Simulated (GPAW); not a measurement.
# Energy-loss spectra of CoSi2 at finite momentum

Aim: the loss function of CoSi2 against energy and momentum transfer, as electron energy-loss or inelastic X-ray scattering sees it. The cell comes from an older database entry, whose edges can differ from later determinations, mostly by under a per cent.

Program: GPAW 26.7.0. Level of theory: DFT, PBE, plane-wave PAW (GPAW data sets), scalar-relativistic, RPA, finite momentum transfer. Results are calculated unless marked as measured.

The database entry behind the starting cell differs from later determinations by our own check (0.1 to 0.3 % short, probably kX units), so it need not match the best structure at ambient conditions.

### Step 1. Starting point

The structure is cubic, space group Fm-3m (No. 225). Conventional cell: a = 5.356 Å, b = 5.356 Å, c = 5.356 Å, α = 90.00°, β = 90.00°, γ = 90.00°. Nearest to Co lie 8 Si at 2.32 Å. Si has 4 Co at 2.32 Å nearest. Farther neighbours are not listed.

### Step 2. Ground state

The self-consistent density comes first; it also tells whether there is a gap, which decides the occupations and the need for a Drude term.

This step: DFT, PBE, plane-wave PAW (GPAW data sets), scalar-relativistic, ground state (GPAW 26.7.0).

gs.py reads:

```python
from ase import Atoms
from ase.dft.bandgap import bandgap
from gpaw import GPAW, PW, FermiDirac

atoms = Atoms(['Co', 'Si', 'Si'],
              cell=[[0.000000000000, 2.678000000000, 2.678000000000],
                    [2.678000000000, 0.000000000000, 2.678000000000],
                    [2.678000000000, 2.678000000000, 0.000000000000]],
              scaled_positions=[[0.000000000000, 0.000000000000, 0.000000000000],
                                [0.750000000000, 0.750000000000, 0.750000000000],
                                [0.250000000000, 0.250000000000, 0.250000000000]],
              pbc=[True, True, True])
atoms.calc = GPAW(mode=PW(500), xc='PBE', kpts={'size': (9, 9, 9), 'gamma': True},
                  occupations=FermiDirac(0.05), maxiter=150, txt='gs.txt')
print('energy (eV)', atoms.get_potential_energy())
print('Fermi level (eV)', atoms.calc.get_fermi_level())
print('valence electrons', atoms.calc.get_number_of_electrons())
print('gap (eV)', bandgap(atoms.calc, output=None)[0])
print('direct gap (eV)', bandgap(atoms.calc, direct=True, output=None)[0])
atoms.calc.write('gs.gpw')
```

Command:

```
$ OMP_NUM_THREADS=1 python gs.py
```

Numbers of over 12 decimals in the logs are rounded to 6 here.

The log of the run:

```text
__  _  _
 | _ |_)|_||  |
 |__||  | ||/\| - 26.7.0

Versions:
  Python: 3.12.14
  ASE:    3.29.0
  Numpy:  2.5.5
  Scipy:  1.18.1
  Libxc:  7.0.0

Input parameters:
  mode=PW(ecut=500.0),
  kpts=MonkhorstPack(size=(9, 9, 9), gamma=True),
  maxiter=150,
  occupations=Occupations(name='fermi-dirac', width=0.05, fixmagmom=False),
  xc=XC(name='PBE')

Diagonalizing LCAO Hamiltonian
Converting LCAO to pw mode

[...]
| band index |      eig [eV] | occ [0-2] |
|          0 |        -3.495 |     2.000 |
|          1 |         5.588 |     2.000 |
|          2 |         5.588 |     2.000 |
[...]
|         13 |        15.332 |     0.000 |
|         14 |        15.332 |     0.000 |

No gap
No difference between direct/indirect transitions

--- standard output ---
energy (eV) -20.351545
Fermi level (eV) 9.631778
valence electrons 17.0
gap (eV) 0.0
direct gap (eV) 0.0
[key lines of the parts left out:]
Converged in 10 steps
Free energy:     -20.356585
dipole moment: (-14.481474, -14.481474, -14.481474)  # |e|*Ang
```

It took 8.5 s on 1 thread of Arm Neoverse V2, shared host; peak memory 0.14 GiB.

This run has no spin polarisation, although Co can carry a moment.

Read-outs, printed or worked out from the files:

| Item | Value |
| --- | --- |
| energy | -20.35 eV |
| Fermi energy | 9.632 eV |
| electrons | 17 |

There are states at the Fermi level within the smearing, so the occupations stay smeared.

### Step 3. Bands for the response

The response needs many more empty bands than the density does.

This step: DFT, PBE, plane-wave PAW (GPAW data sets), scalar-relativistic, bands at fixed density (GPAW 26.7.0).

nscf.py reads:

```python
from ase.dft.bandgap import bandgap
from gpaw import GPAW, FermiDirac

calc = GPAW('gs.gpw').fixed_density(kpts={'size': (12, 12, 12), 'gamma': True}, nbands=49, convergence={'bands': 43},
                                    occupations=FermiDirac(0.05), txt='nscf.txt')
print('gap (eV)', bandgap(calc, output=None)[0])
print('direct gap (eV)', bandgap(calc, direct=True, output=None)[0])
print('top band over the Fermi level (eV)', min(calc.get_eigenvalues(kpt=k)[42] for k in range(len(calc.get_ibz_k_points()))) - calc.get_fermi_level())
calc.write('full.gpw', mode='all')
```

Command:

```
$ OMP_NUM_THREADS=1 python nscf.py
```

The log of the run:

```text
Diagonalizing LCAO Hamiltonian
Converting LCAO to pw mode
convergence criteria:
- Maximum integral of absolute [eigenst]ate change: 4e-08 eV^2 / valence electron
maximum number of iterations: 150

SCF iterations
|iter     |      energy | eigst |  dens |
|iter:   1||             | +3.77 |       |
|iter:   2||             | +2.46 |       |
|iter:   3||             | +1.85 |       |
[...]
|iter:  14||             | -6.88 |       |
|iter:  15||             | -7.30 |       |
|iter:  16||             | -7.68c|       |
SCF steps: 16
  __  _  _
 | _ |_)|_||  |
 |__||  | ||/\| - 26.7.0

Versions:
  Python: 3.12.14
  ASE:    3.29.0
  Numpy:  2.5.5
  Scipy:  1.18.1
  Libxc:  7.0.0

Input parameters:
  mode=PW(ecut=500.0),
  convergence={'bands': 43},
  gpts=array([20, 20, 20]),
  kpts=MonkhorstPack(size=(12, 12, 12), gamma=True),
  maxiter=150,
  nbands=49,
  occupations=Occupations(name='fermi-dirac', width=0.05, fixmagmom=False),
  parallel={},
  xc=XC(name='PBE')

--- standard output ---
gap (eV) 0.0
direct gap (eV) 0.0
top band over the Fermi level (eV) 38.216520
```

Elapsed: 67 s, on 1 thread; peak memory 0.22 GiB.

### Step 4. Loss at finite momentum

At finite momentum transfer the loss function −Im 1/ε shows plasmons and single-particle transitions.

This step: DFT, PBE, plane-wave PAW (GPAW data sets), scalar-relativistic, RPA, finite momentum transfer (GPAW 26.7.0).

eels.py reads:

```python
import numpy as np
from gpaw.response.df import DielectricFunction

df = DielectricFunction('full.gpw', frequencies={'type': 'nonlinear', 'domega0': 0.03, 'omega2': 8},
                        ecut=60,
                        eta=0.2,
                        nbands=43,
                        txt='df.txt')
for i, q_c in enumerate([[0.0833333333, 0.0000000000, 0.0000000000], [0.1666666667, 0.0000000000, 0.0000000000], [0.2500000000, 0.0000000000, 0.0000000000], [0.3333333333, 0.0000000000, 0.0000000000]]):
    df.get_eels_spectrum(xc='RPA', q_c=np.array(q_c), filename=f'eels_{i}.csv')
```

Command:

```
$ OMP_NUM_THREADS=1 python eels.py
```

The log of the run:

```text
Using integrator: PointIntegrator
NonLinearFrequencyDescriptor(from 0.000 to 54.791 eV, 477 points)
Nonperiodic BCs:  [False False False]
Using integrator: PointIntegrator
NonLinearFrequencyDescriptor(from 0.000 to 54.791 eV, 477 points)
Nonperiodic BCs:  [False False False]
Using integrator: PointIntegrator

Calculating chi0 body with:
    Ground state adapter containing:
    Number of spins: 1
    Number of kpoints: 1728
    Number of irreducible kpoints: 72
    Number of completely occupied states: 6
    Number of partially occupied states: 9

    Linear response parametrization:
    q_c: [0.0833333333, 0.0, 0.0]
    Number of frequency points: 477
    Planewave cutoff: 60.0
    Number of bands: 43
    Number of planewaves: 43
    Broadening (eta): 0.2

Integrating chi0 body.

Symmetries of q_c:
    Direct symmetries (Uq -> q): 6
    Indirect symmetries (TUq -> q): 0
In total 6 allowed symmetries.

364 groups of equivalent kpoints. 78.935185% reduction.

Integral kind: spectral function
```

It took 51 s on 1 thread; peak memory 0.27 GiB.

Numbers from this step:

* centre of weight of the strongest loss peak in the window: 20.90 eV

The momentum lies along (-0.58, 0.58, 0.58); sum at mesh points, not converged in k. Table of loss function −Im 1/ε(q,E) by energy loss; read off at these points:

```csv
energy loss (eV),q = 0.17 Å⁻¹,q = 0.34 Å⁻¹,q = 0.51 Å⁻¹,q = 0.68 Å⁻¹
0.00,0,0,0,0
2.50,0.0650,0.0522,0.0577,0.0582
5.00,0.0692,0.0733,0.0711,0.0698
7.50,0.0938,0.0886,0.0871,0.0961
10.00,0.155,0.156,0.156,0.145
12.50,0.247,0.251,0.235,0.236
15.00,0.532,0.506,0.459,0.412
17.50,1.30,1.23,1.09,0.939
20.00,3.06,2.90,2.71,2.29
20.57,3.31,3.22,2.90,2.50
20.69,3.33,3.20,2.93,2.55
20.82,3.38,3.18,2.93,2.58
21.75,2.82,2.81,2.79,2.70
22.50,2.70,2.72,2.65,2.46
25.00,1.21,1.24,1.37,1.55
27.50,0.496,0.532,0.597,0.684
30.00,0.255,0.289,0.326,0.379
32.50,0.200,0.206,0.228,0.265
35.00,0.214,0.219,0.234,0.259
```

The loss function −Im 1/ε(q,E) (q = 0.17 Å⁻¹) has its highest peak at 20.8 eV.

### Step 5. Loss with ALDA

ALDA on top of RPA lets exchange and correlation respond too.

This step: DFT, PBE, plane-wave PAW (GPAW data sets), scalar-relativistic, linear-response TDDFT with the ALDA kernel, finite momentum transfer (GPAW 26.7.0).

Edit eels.py of step 4 so:

```diff
@@ -9,2 +9,2 @@
 for i, q_c in enumerate([[0.0833333333, 0.0000000000, 0.0000000000], [0.1666666667, 0.0000000000, 0.0000000000], [0.2500000000, 0.0000000000, 0.0000000000], [0.3333333333, 0.0000000000, 0.0000000000]]):
-    df.get_eels_spectrum(xc='RPA', q_c=np.array(q_c), filename=f'eels_{i}.csv')
+    df.get_eels_spectrum(xc='ALDA', q_c=np.array(q_c), filename=f'eels_{i}.csv')
```

Command:

```
$ OMP_NUM_THREADS=1 python eels.py
```

The log of the run:

```text
Using integrator: PointIntegrator
NonLinearFrequencyDescriptor(from 0.000 to 54.791 eV, 477 points)
Nonperiodic BCs:  [False False False]
Using integrator: PointIntegrator
NonLinearFrequencyDescriptor(from 0.000 to 54.791 eV, 477 points)
Nonperiodic BCs:  [False False False]
Using integrator: PointIntegrator

Calculating chi0 body with:
    Ground state adapter containing:
    Number of spins: 1
    Number of kpoints: 1728
    Number of irreducible kpoints: 72
    Number of completely occupied states: 6
    Number of partially occupied states: 9

    Linear response parametrization:
    q_c: [0.0833333333, 0.0, 0.0]
    Number of frequency points: 477
    Planewave cutoff: 60.0
    Number of bands: 43
    Number of planewaves: 43
    Broadening (eta): 0.2

Integrating chi0 body.

Symmetries of q_c:
    Direct symmetries (Uq -> q): 6
    Indirect symmetries (TUq -> q): 0
In total 6 allowed symmetries.

364 groups of equivalent kpoints. 78.935185% reduction.

Integral kind: spectral function
```

Wall time 57 s (1 thread); peak memory 0.51 GiB.

This step gave:

| Property | Result |
| --- | --- |
| centre of weight of the strongest loss peak in the window | 20.83 eV |

The momentum lies along (-0.58, 0.58, 0.58); sum at mesh points, not converged in k. The loss function −Im 1/ε(q,E) by energy loss; read off at these points:

```csv
energy loss (eV),q = 0.17 Å⁻¹,q = 0.34 Å⁻¹,q = 0.51 Å⁻¹,q = 0.68 Å⁻¹
0.0,0,0,0,0
1.0,0.0252,0.0268,0.0227,0.0204
2.0,0.0885,0.0556,0.0599,0.0510
3.0,0.0728,0.0634,0.0545,0.0626
4.0,0.0642,0.0624,0.0592,0.0574
5.0,0.0678,0.0726,0.0720,0.0721
6.0,0.0573,0.0651,0.0744,0.0766
7.0,0.0832,0.0794,0.0861,0.0948
8.0,0.0991,0.0939,0.0995,0.106
9.0,0.122,0.122,0.119,0.132
10.0,0.152,0.156,0.161,0.155
11.0,0.191,0.192,0.181,0.182
12.0,0.232,0.220,0.222,0.227
13.0,0.282,0.285,0.285,0.277
14.0,0.395,0.379,0.373,0.368
15.0,0.532,0.513,0.477,0.443
16.0,0.777,0.742,0.688,0.636
17.0,1.03,0.988,0.946,0.875
18.0,1.69,1.65,1.46,1.30
19.0,2.57,2.34,2.00,1.70
20.0,3.17,3.01,2.83,2.47
20.4,3.40,3.27,2.97,2.59
20.7,3.40,3.25,3.01,2.67
20.8,3.41,3.23,2.99,2.69
21.0,3.31,3.16,2.94,2.68
21.8,2.74,2.77,2.77,2.70
22.0,2.70,2.76,2.76,2.63
23.0,2.34,2.38,2.31,2.25
24.0,1.68,1.71,1.81,1.93
25.0,1.17,1.18,1.28,1.44
26.0,0.799,0.835,0.899,0.983
27.0,0.543,0.567,0.636,0.723
28.0,0.394,0.429,0.463,0.516
29.0,0.302,0.329,0.360,0.402
30.0,0.226,0.256,0.284,0.325
31.0,0.187,0.206,0.223,0.259
32.0,0.196,0.200,0.216,0.236
33.0,0.202,0.207,0.215,0.238
34.0,0.263,0.254,0.267,0.283
35.0,0.276,0.275,0.290,0.310
36.0,0.321,0.307,0.322,0.341
```

The centre of weight of the strongest loss peak goes from 20.9 to 20.8 eV, at about the same cost with the bands' step included (this step alone took 57 s, against 51 s).

The loss function −Im 1/ε(q,E) (q = 0.17 Å⁻¹) has its highest peak at 20.8 eV.

### Step 6. What came out

```json
{
 "centre of weight of the strongest loss peak in the window (loss at finite momentum, q = 0.17 per Å)": "20.9 eV",
 "centre of weight of the strongest loss peak in the window (loss with ALDA, q = 0.17 per Å)": "20.8 eV"
}
```

**Reading.** The centre of weight of the loss peak changes by under 1 % in “loss with ALDA”. At q = 0.17 Å⁻¹ the loss function has distinct maxima near 20.8 eV. Loss at finite momentum: the centre of weight of the main loss peak, taken over the points above half height, moves from 20.9 eV at q = 0.17 Å⁻¹ to 21.8 eV at 0.68 Å⁻¹. Loss with ALDA: the centre of weight of the main loss peak, taken over the points above half height, moves from 20.8 eV at q = 0.17 Å⁻¹ to 21.6 eV at 0.68 Å⁻¹. Heights and fine structure depend on the k-mesh and the broadening typed. The window ends at 36 eV, and stronger loss can lie above it. 

[Machine, clock and banner lines and Python warnings are left out of the logs.]

[Logs are printed without paths, hosts, clocks, repeated set-up lines and the standing remarks that a program may print on its own settings, such as how far it seeks lower states.]

[Hosts, paths, dates, database ids (printed as entryN), source tags and the programs' standing remarks are cut or masked in the printed files.]
